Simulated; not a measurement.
# The self-interstitial Al_i (6-fold void) in AlH3 (Fd-3m) at charge +2, part 2 of 3

Aim: the structure, spin and electronic states of Al_i (6-fold void) in AlH3 (Fd-3m) with charge +2. The model is a cell of 64 host atoms with 1 Al put in.

Plane-wave PAW DFT, PBEsol and r2SCAN; relaxation and single points of a defect supercell at fixed charge in a uniform background.

So far: Starting point; Relaxing the atoms, PBEsol.

## (2) Relaxing the atoms, PBEsol (continued)

Level of this step: plane-wave PAW DFT, PBEsol; relaxation of all atoms of a defect supercell at fixed charge in a uniform background.

Relaxation path:

| step | energy less that of the first step (eV) | largest force component (eV/Å) |
| --- | --- | --- |
| 1 | 0.0000 | 0.9048 |
| 2 | -0.5346 | 0.3220 |
| 3 | -0.6219 | 0.1989 |
| 4 | -0.6740 | 0.1484 |
| 5 | -0.7345 | 0.1929 |
| 6 | -0.8311 | 0.3448 |
| 7 | -1.0812 | 0.6228 |
| 8 | -1.4500 | 0.5523 |
| 9 | -1.7108 | 0.5388 |
| 10 | -1.8680 | 0.2391 |
| 11 | -1.9126 | 0.2124 |
| 12 | -1.9347 | 0.2148 |
| 13 | -1.9599 | 0.0531 |
| 14 | -1.9643 | 0.0276 |
| 15 | -1.9650 | 0.0037 |
| 16 | -1.9652 | 0.0040 |

The atoms that moved most (Å, from the sites as typed, ahead of the random displacement, the mean shift of all atoms taken out):

| atom | dx | dy | dz | length |
| --- | --- | --- | --- | --- |
| Al65 | 0.924 | 0.925 | 0.924 | 1.601 |
| Al9 | 0.003 | 0.003 | 0.221 | 0.221 |
| Al3 | 0.220 | 0.003 | 0.003 | 0.220 |
| Al6 | 0.003 | 0.220 | 0.003 | 0.220 |
| H54 | 0.059 | -0.142 | 0.059 | 0.164 |
| H45 | 0.058 | 0.059 | -0.139 | 0.162 |
| H63 | -0.139 | 0.058 | 0.058 | 0.162 |
| H46 | 0.039 | -0.116 | 0.020 | 0.124 |

The largest force component ends at 0.0040 eV/Å, within the tolerance of 0.02 eV/Å. The energy fell by 1.97 eV, counted from the randomly displaced start.

Neighbours of Al65 at the end:

| atom | distance (Å) |
| --- | --- |
| H34 | 1.827 |
| H20 | 1.827 |
| H27 | 1.828 |
| H54 | 2.070 |
| H45 | 2.073 |
| H63 | 2.074 |
| Al6 | 2.693 |
| Al3 | 2.695 |
| Al9 | 2.695 |

## (3) Single point

The relaxed structure is kept and the sampling changed to a 2×2×2 shifted mesh. This run also reports how far each state near the gap is spread, and the spin density at the nuclei.

The sampling is now a 2×2×2 shifted mesh.

Input file qp2_M1.point/input.yaml:

```yaml
crystal:
  checkpoint: "../qp2_M1.relax.run"
  host: checkpoint
total_charge: 2
basis:
  ecutwfc: 420
  xc_grid: 2
hamiltonian:
  xc: pbesol
kpoints:
  mp_grid: { grid: [2, 2, 2], shift: [0.5, 0.5, 0.5] }
magnetization:
  spin_polarized: true
  initial_magnetization: 1
  spin_locking: { lock_magnetization: hard }
scf:
  occupations: { method: fermi_dirac, width: 0.01 }
  max_iter: 80
output:
  forces: true
  eigenvalues: true
  charged_corrections:
    epsilon: 3.61
    static_epsilon: 7.73
    defect_position: [0.25, 0.25, 0.25]
  eigenstates: { localisation: true }
  populations: true
  efg: {}
  band_densities: [{ bands: [v1, v1] }, { bands: [c1, c1] }]
  write_density: true
  write_potential: true
  volumetric_format: npy
checkpoint:
  read: "../qp2_M1.relax.run"
  write: "../qp2_M1.point.run"
  compress: false
  write_wavefunctions: false
  write_every: 100000
```

Run with:

```
$ dft run input.yaml --threads 4 --pin off --max-ram 7536MiB --backend cpu --events-out ev --progress --plain --runs-dir out
```

Numbers of over 12 decimals in the logs are rounded to 6 here.

Log:

```text
[...]
crystal.checkpoint: the structure is that of <dir>, a `relax` run, at its step 16: its result, under pbesol at a charge of 2 e; 65 atoms read, 0 with a starting moment; crystal.structure_sha256 for this input is
[...]
Crystal: 65 atoms, lattice volume = 734.122 Å³
Basis set: ecut = 420 eV, 14363 PW (Γ), exchange–correlation on 128×128×128 points (8 copies of the dense FFT grid, shifted against one another)
Bands: 114, of which v1, the nominal top of the filled ones, is band 49 counted from 1 (48 counted from 0)
Symmetry: 1 space group operations
[...]
k-points: 4 of 8 (time reversal used)
[...]
Stability of the state it starts from, as read at its close in the collinear treatment: not read negative (Ritz values of 1 − χ₀K, real part plus size of imaginary part, from 1.1 to 1.2, by its mixing steps under no symmetry); [...]
Starting moments: Σ|m| = 1 μB on 65 of 65 sites; this step starts from the density that it was given
[...]
iter 1 solved again at ethr=5.12e-6 eV; its pass at ethr=3.10e-3 eV (dr2=4.96e-3 eV) is discarded
[...]
SCF iter   7: F=-9668.672513 eV  HF=-9668.672513 eV  |F-HF|=2.75e-10  |Δ(HF+E_count)|=   1.28e-8  Δρ=1.04e-7 (↑1.04e-7 ↓9.80e-8)  dr2=8.35e-10  dr2_m=5.60e-12  M=1.000 μB ∫|m|=1.029 μB  ethr=9.24e-12  ⟨swp⟩=7.9  Hψ=3544  notcnv=0
SCF 1 converged in 7 iterations: F = -9668.672513 eV  dr2 = 8.35e-10
[...]
WARN: The input density's exchange-correlation potential varies sharply where the density is thin. Do not read a vacuum level from v_tot or v_xc, or from such a field of the output density. [...]
SCF converged after 7 iterations
[...]
Magnetization: 1.0000 μB (49.0000 up, 48.0000 down)
Absolute magnetization: 1.0307 μB (∫|ρ↑−ρ↓|, with the PAW one-centre terms)
[...]
Per-site moments (μB) at R_I (Å): [(0.000470959, 0.701834), (0.000473332, 0.701740), (0.00299292, 0.684587), [... 62 left out ...]
Free energy (F): -9668.672513 eV
[...]
Internal energy: -9668.672513 eV  (E = F + TS)
E sigma→0 (E₀):  -9668.672513 eV
Fermi energy:    0.932328 (↑ 1.823979, ↓ 0.467738) eV
[...]
--- Forces (eV/Å), atoms counted from 1 ---
  atom   1  Al     0.01117650    -0.00084988     0.00728680
  atom   2  Al     0.01052685     0.00685051    -0.00100791
  [... 17 atoms left out ...]
  atom  20  H      0.00370756     0.00576626     0.00344780
  [... 6 atoms left out ...]
  atom  27  H      0.00510751     0.00347800     0.00507038
  [... 6 atoms left out ...]
  atom  34  H      0.00379205     0.00650019     0.00345631
  [... 6 atoms left out ...]
  atom  41  H     -0.00448385    -0.00281774     0.00834584
  [... 3 atoms left out ...]
  atom  45  H     -0.03017332    -0.03224640     0.02654580
  [... 4 atoms left out ...]
  atom  50  H     -0.00433876     0.00864123    -0.00408014
  [... 3 atoms left out ...]
  atom  54  H     -0.03320967     0.02694524    -0.03347395
  [... 4 atoms left out ...]
  atom  59  H      0.00838770    -0.00250044    -0.00477493
  [... 3 atoms left out ...]
  atom  63  H      0.02640797    -0.03141786    -0.02986097
  [... 1 atom left out ...]
  atom  65  Al    -0.04623376    -0.04973779    -0.04556130
  max |Σ_I F_I| component: 5.50e-6 eV/Å
--- PAW observables at the nuclei: V_zz in 10²¹ V/m², potentials from the cell's mean, atoms counted from 1 ---
  [... 38 lines on atoms farther from the defect left out ...]
  atom  20  H  V_zz =    -0.578526   η = 0.9425   by run symmetry: allowed
            electrostatic potential = -35.406393 V   contact ρ = 2.900705 e/Å³   contact ρ_s (e/Å³): all electrons -0.001835, valence -0.001844
  [... 12 lines on atoms farther from the defect left out ...]
  atom  27  H  V_zz =    -0.577875   η = 0.9477   by run symmetry: allowed
[...]
atom  34  H  V_zz =    -0.578538   η = 0.9414   by run symmetry: allowed
[...]
atom  41  H  V_zz =    +1.300860   η = 0.1495   by run symmetry: allowed
[...]
atom  45  H  V_zz =    +0.626163   η = 0.7888   by run symmetry: allowed
[...]
atom  50  H  V_zz =    +1.301777   η = 0.1491   by run symmetry: allowed
[...]
atom  54  H  V_zz =    +0.622772   η = 0.7973   by run symmetry: allowed
[...]
atom  59  H  V_zz =    +1.300855   η = 0.1496   by run symmetry: allowed
[...]
atom  63  H  V_zz =    +0.626771   η = 0.7875   by run symmetry: allowed
[...]
atom  65  Al V_zz =    -1.584069   η = 0.0070   by run symmetry: allowed
[...]
--- Charged-cell corrections in eV (Makov–Payne, q = +2.000 e, ε = 3.610 of the electrons, 7.730 with the ions) ---
[...]
E_corr1          = +2.509132  (monopole, q²α_M/2εL)
  F Makov-Payne    = n/a  (the rows are of the electrons' constant alone; dft place-levels tells what screens the charge)
[...]
--- Band table (eV; the first three rows and the last of 8) ---
[...]
[... further k-points left out ...]
--- Löwdin populations: 65 sites ---
  site symbol       q [e]    m [muB]
     0     Al      2.2770     0.0034
     1     Al      2.2770     0.0034
  [... 17 atoms left out ...]
    19      H      1.1710    -0.0031
  [... 6 atoms left out ...]
    26      H      1.1712    -0.0031
  [... 6 atoms left out ...]
    33      H      1.1710    -0.0031
  [... 6 atoms left out ...]
    40      H      1.1967     0.0047
  [... 3 atoms left out ...]
    44      H      1.1909     0.0126
  [... 4 atoms left out ...]
    49      H      1.1968     0.0047
  [... 3 atoms left out ...]
    53      H      1.1907     0.0127
  [... 4 atoms left out ...]
    58      H      1.1967     0.0047
  [... 3 atoms left out ...]
    62      H      1.1909     0.0126
  [... 1 atom left out ...]
    64     Al      2.3719     0.7588
  spilling = 0.014414 (of n_electrons = 97.000000)
--- Band densities, each state counted as filled ---
  window                                       electrons  max residual (eV)  cut levels
  bands: [v1, v1]                    1.000000 + 1.000000             2.7e-4           0
  bands: [c1, c1]                    1.000000 + 1.000000             2.4e-4           2
```

Run time: 50 s. Hardware: 4 threads of Arm Neoverse V1, shared host; peak memory 2.1 GiB.

Under PBEsol at a 2×2×2 shifted mesh the largest force component on this structure is 0.05 eV/Å.

States next to the filling edge at the first k-point, on the run's own zero (eigenstates.tsv). The participation number counts the atoms that a state is spread over, of 65; bands count from 0.

| spin | band | energy (eV) | occupation | participation | largest share on | share |
| --- | --- | --- | --- | --- | --- | --- |
| down | 42 | -1.352 | 1.00 | 28.8 | H29 | 0.04 |
| down | 43 | -1.049 | 1.00 | 39.7 | H21 | 0.06 |
| down | 44 | -0.913 | 1.00 | 34.9 | H56 | 0.08 |
| down | 45 | -0.913 | 1.00 | 34.9 | H64 | 0.08 |
| down | 46 | -0.420 | 1.00 | 35.9 | H31 | 0.05 |
| down | 47 | -0.420 | 1.00 | 35.9 | H38 | 0.05 |
| down | 48 | 1.342 | 0.00 | 6.3 | Al65 | 0.37 |
| down | 49 | 3.200 | 0.00 | 36.6 | Al6 | 0.06 |
| down | 50 | 3.201 | 0.00 | 36.7 | H27 | 0.06 |
| down | 51 | 3.534 | 0.00 | 46.6 | Al16 | 0.07 |
| down | 52 | 3.695 | 0.00 | 45.6 | Al8 | 0.06 |
| up | 43 | -1.150 | 1.00 | 36.3 | H21 | 0.06 |
| up | 44 | -0.926 | 1.00 | 34.4 | H56 | 0.08 |
| up | 45 | -0.926 | 1.00 | 34.5 | H64 | 0.09 |
| up | 46 | -0.435 | 1.00 | 35.7 | H31 | 0.05 |
| up | 47 | -0.434 | 1.00 | 35.7 | H38 | 0.05 |
| up | 48 | 0.433 | 1.00 | 5.7 | Al65 | 0.39 |
| up | 49 | 3.156 | 0.00 | 35.6 | Al6 | 0.06 |
| up | 50 | 3.157 | 0.00 | 35.7 | H27 | 0.06 |
| up | 51 | 3.427 | 0.00 | 47.0 | Al16 | 0.06 |
| up | 52 | 3.588 | 0.00 | 42.3 | Al65 | 0.07 |
| up | 53 | 3.589 | 0.00 | 42.3 | Al65 | 0.07 |

Under PBEsol at the first k-point of a 2×2×2 shifted mesh, the highest filled state is spin up, spread over 6 of 65 atoms, and the lowest empty one, 0.91 eV above it, is spin down, spread over 6 of 65 atoms.

Valence electrons by atom (Löwdin), nearest atoms first, with the excess over far atoms of the same element, which can also hold differences between inequivalent host sites (the log counts sites from 0):

| atom | distance from the centre (Å) | electrons | excess |
| --- | --- | --- | --- |
| Al65 | 1.60 | 2.372 | 0.110 |
| H54 | 2.59 | 1.191 | 0.002 |
| H45 | 2.59 | 1.191 | 0.002 |
| H63 | 2.60 | 1.191 | 0.002 |
| H59 | 2.84 | 1.197 | 0.008 |
| H50 | 2.84 | 1.197 | 0.008 |
| H41 | 2.84 | 1.197 | 0.008 |
| H34 | 3.15 | 1.171 | -0.017 |

The largest moments in the atoms' spheres: Al65 0.10, H54 0.03, H45 0.03, H63 0.03, H50 0.00, H41 0.00 μB.

Isotropic hyperfine couplings from the contact spin densities (Fermi contact term with core polarisation, no dipolar part), the largest:

| atom | isotope | distance from the centre (Å) | contact spin density (e/Å³) | A (MHz) |
| --- | --- | --- | --- | --- |
| Al65 | 27Al | 1.60 | 11.7 | 2023.3 |
| Al6 | 27Al | 3.94 | 0.314 | 54.2 |
| Al9 | 27Al | 3.94 | 0.312 | 53.9 |
| Al3 | 27Al | 3.94 | 0.312 | 53.8 |
| H54 | 1H | 2.59 | 0.0665 | 44.0 |
| H45 | 1H | 2.59 | 0.0663 | 43.9 |
| H63 | 1H | 2.60 | 0.0663 | 43.9 |
| Al15 | 27Al | 3.73 | 0.134 | 23.1 |
| Al14 | 27Al | 3.73 | 0.134 | 23.1 |
| Al13 | 27Al | 3.72 | 0.134 | 23.1 |

Spin density in the ac plane at fractional y = 0.250, through the centre, with atoms of H within 0.45 Å of it.

Values in e/Å³, 13 rows by 16 columns, each cell a mean:
```
0.00 0.00 0.00 0.00 0.00 0.00 0.00 0.00 0.00 0.00 0.00 0.00 0.00 0.00 0.00 0.00
0.00 0.00 0.00 0.00 0.00 0.00 0.00 0.00 0.00 0.00 0.00 0.00 0.00 0.00 0.00 0.00
0.00 0.00 0.00 0.00 0.00 0.00 0.00 0.00 0.00 0.00 0.00 0.00 0.00 0.00 0.00 0.00
0.00 0.00 0.00 0.00 0.00 0.00 0.00 0.00 0.00 0.00 0.00 0.00 0.00 0.00 0.00 0.00
0.00 0.00 0.00 0.01 0.02 0.01 0.00 0.00 0.00 0.00 0.00 0.00 0.00 0.00 0.00 0.00
0.00 0.00 0.01 0.02 0.03 0.01 0.00 0.00 0.00 0.00 0.00 0.00 0.00 0.00 0.00 0.00
0.00 0.00 0.00 0.00 0.00 0.00 0.00 0.00 0.00 0.00 0.00 0.00 0.00 0.00 0.00 0.00
0.00 0.00 0.00 0.02 0.04 0.05 0.03 0.01 0.00 0.00 0.00 0.00 0.00 0.00 0.00 0.00
0.00 0.00 0.01 0.04 0.09 0.10 0.06 0.01 0.00 0.01 0.01 0.00 0.00 0.00 0.00 0.00
0.00 0.00 0.01 0.03 0.06 0.08 0.05 0.00 0.01 0.03 0.02 0.00 0.00 0.00 0.00 0.00
0.00 0.00 0.00 0.01 0.02 0.02 0.01 0.00 0.01 0.02 0.01 0.00 0.00 0.00 0.00 0.00
0.00 0.00 0.00 0.00 0.00 0.00 0.00 0.00 0.00 0.00 0.00 0.00 0.00 0.00 0.00 0.00
0.00 0.00 0.00 0.00 0.00 0.00 0.00 0.00 0.00 0.00 0.00 0.00 0.00 0.00 0.00 0.00
```
Columns run along a (9.0 Å), rows up along c (9.0 Å). Atoms in or near the plane, at fractional coordinates: H at (0.99, 0.99), H at (0.25, 0.93), H at (0.75, 0.45), H at (0.26, 0.54), H at (0.74, 0.05), H at (0.45, 0.75), H at (0.94, 0.25), H at (0.06, 0.74), H at (0.54, 0.26).

Valence density in the ac plane at fractional y = 0.250, through the centre, with atoms of H within 0.45 Å of it. It is the smooth field of the valence electrons, not physical close to the nuclei.

Ten steps, logarithmic in the rise over the least value, from '_' (0.0 e/Å³) to '@' (1.5 e/Å³), each cell a mean:
```
##**++==++##%%##++==++****++==----======----==++##
**++++++**%%@@%%**++==++++==--::..::::::::::::==++
======++**##%%##**++======--::..__________....::--
==++++++++++**++++++++++==--::______________..::--
**####**++======++**####**==::..______________::==
##@@%%**++==--==++**%%@@%%++--..____________..::==
##@@%%**++==--==++**%%@@%%++--..____________..::==
**####**++======++++**##**==::..______________::==
==++++++++++++++++++++++==--::..____________..::--
========++**####**++======--::................::--
++++====++##@@%%**++==++++==--::::--====--::::--++
##**====++##@@%%**++++****++==--==++****++==--++**
**++==--==++****++++++****++====++##@@@@##++==++**
++==--::--==++++++==++++++++====++##@@@@##++====++
==--::..::--==++++======++======++**####**++======
==::....::--==++++++++++++****++++++++++++++++++++
++--......--====++++++++**%%##**++========++######
++--......::--========++##@@%%##++==----==**%%@@%%
++--..__....::------==++**%%%%**++==----==**%%@@%%
==::..____....::::::::--++****++++======++++**##**
--::..______........::--======++++******++++++++==
==--::..............::--======++**##%%%%**++==++++
**++--::::------::::--++**++++==**%%@@@@**++==++**
##**==--==++++++==--==**##**++==++**####++====**##
```
Columns run along a (9.0 Å), rows up along c (9.0 Å). Atoms in or near the plane, at fractional coordinates: H at (0.99, 0.99), H at (0.25, 0.93), H at (0.75, 0.45), H at (0.26, 0.54), H at (0.74, 0.05), H at (0.45, 0.75), H at (0.94, 0.25), H at (0.06, 0.74), H at (0.54, 0.26).

Electrostatic potential energy in the ac plane at fractional y = 0.250, through the centre, with atoms of H within 0.45 Å of it. With pseudopotentials it is smooth inside the atoms' cores, unlike the true potential.

Ten even steps from '_' (-20 eV) to '@' (6 eV), each cell a mean:
```
++%%%%%%%%++::++%%%%%%%%##%%@@@@@@@@@@@@@@@@@@%%**
%%%%######--__--####%%%%%%@@@@@@@@@@@@@@@@@@@@@@%%
%%##****##**++########%%@@@@@@@@@@@@@@@@@@@@@@@@@@
%%##****##%%%%%%######%%%%@@@@@@@@@@@@@@@@@@@@@@@@
%%**####%%%%%%%%%%####++##@@@@@@@@@@@@@@@@@@@@@@@@
++..--##%%%%%%%%%%##==__--%%@@@@@@@@@@@@@@@@@@@@@@
++__::##%%%%%%%%####++..==%%@@@@@@@@@@@@@@@@@@@@@@
%%****##%%%%%%%%##****##%%@@@@@@@@@@@@@@@@@@@@@@@@
%%%%######%%%%####**####%%@@@@@@@@@@@@@@@@@@@@@@@@
@@%%########****######%%%%@@@@@@@@@@@@@@@@@@@@@@@@
%%%%%%%%##==__::##%%%%%%%%@@@@@@@@@@@@@@@@@@@@@@@@
##%%%%%%%%**__--##%%%%%%##%%%%@@@@%%####%%@@@@@@%%
##%%@@@@@@%%######%%%%%%##%%%%%%%%**____##%%%%%%%%
%%@@@@@@@@@@%%##****##%%%%%%%%####**..::####%%%%%%
@@@@@@@@@@%%##**====++##%%%%####****##########%%%%
@@@@@@@@@@%%##++==--++##%%%%####**####%%%%######%%
@@@@@@@@@@@@%%**++++**####==++######%%%%%%%%##++##
%%@@@@@@@@@@%%%%######%%==__::##%%%%%%%%%%%%==__::
%%@@@@@@@@@@@@%%%%%%%%%%##::==##%%%%%%%%%%%%++..==
@@@@@@@@@@@@@@@@@@@@@@@@%%%%######%%%%%%%%######%%
@@@@@@@@@@@@@@@@@@@@@@@@@@%%########%%%%##****##%%
@@@@@@@@@@@@@@@@@@@@@@@@@@%%######**::++##****##%%
%%@@@@@@@@@@@@@@@@@@@@@@%%%%%%%%##==__::######%%%%
==%%@@@@@@@@%%@@@@@@@@%%**%%%%@@%%##==**%%%%%%%%++
```
Columns run along a (9.0 Å; values clipped at the 3rd and 97th percentile), rows up along c (9.0 Å). Atoms in or near the plane, at fractional coordinates: H at (0.99, 0.99), H at (0.25, 0.93), H at (0.75, 0.45), H at (0.26, 0.54), H at (0.74, 0.05), H at (0.45, 0.75), H at (0.94, 0.25), H at (0.06, 0.74), H at (0.54, 0.26).

(Continued in part 3 of 3.)

[Logs are printed without paths, hosts, clocks, repeated set-up lines and the standing remarks that a program may print on its own settings, such as how far it seeks lower states.]

[Hosts, paths, dates, database ids (printed as entryN), source tags and the programs' standing remarks are cut or masked in the printed files.]

[A defect's name tells the site on which it was built; relaxed atoms can leave that site.]

[For some hosts the program warned that the k-mesh of the response run may be too coarse for force constants and the static dielectric constant; such warnings are not shown here.]
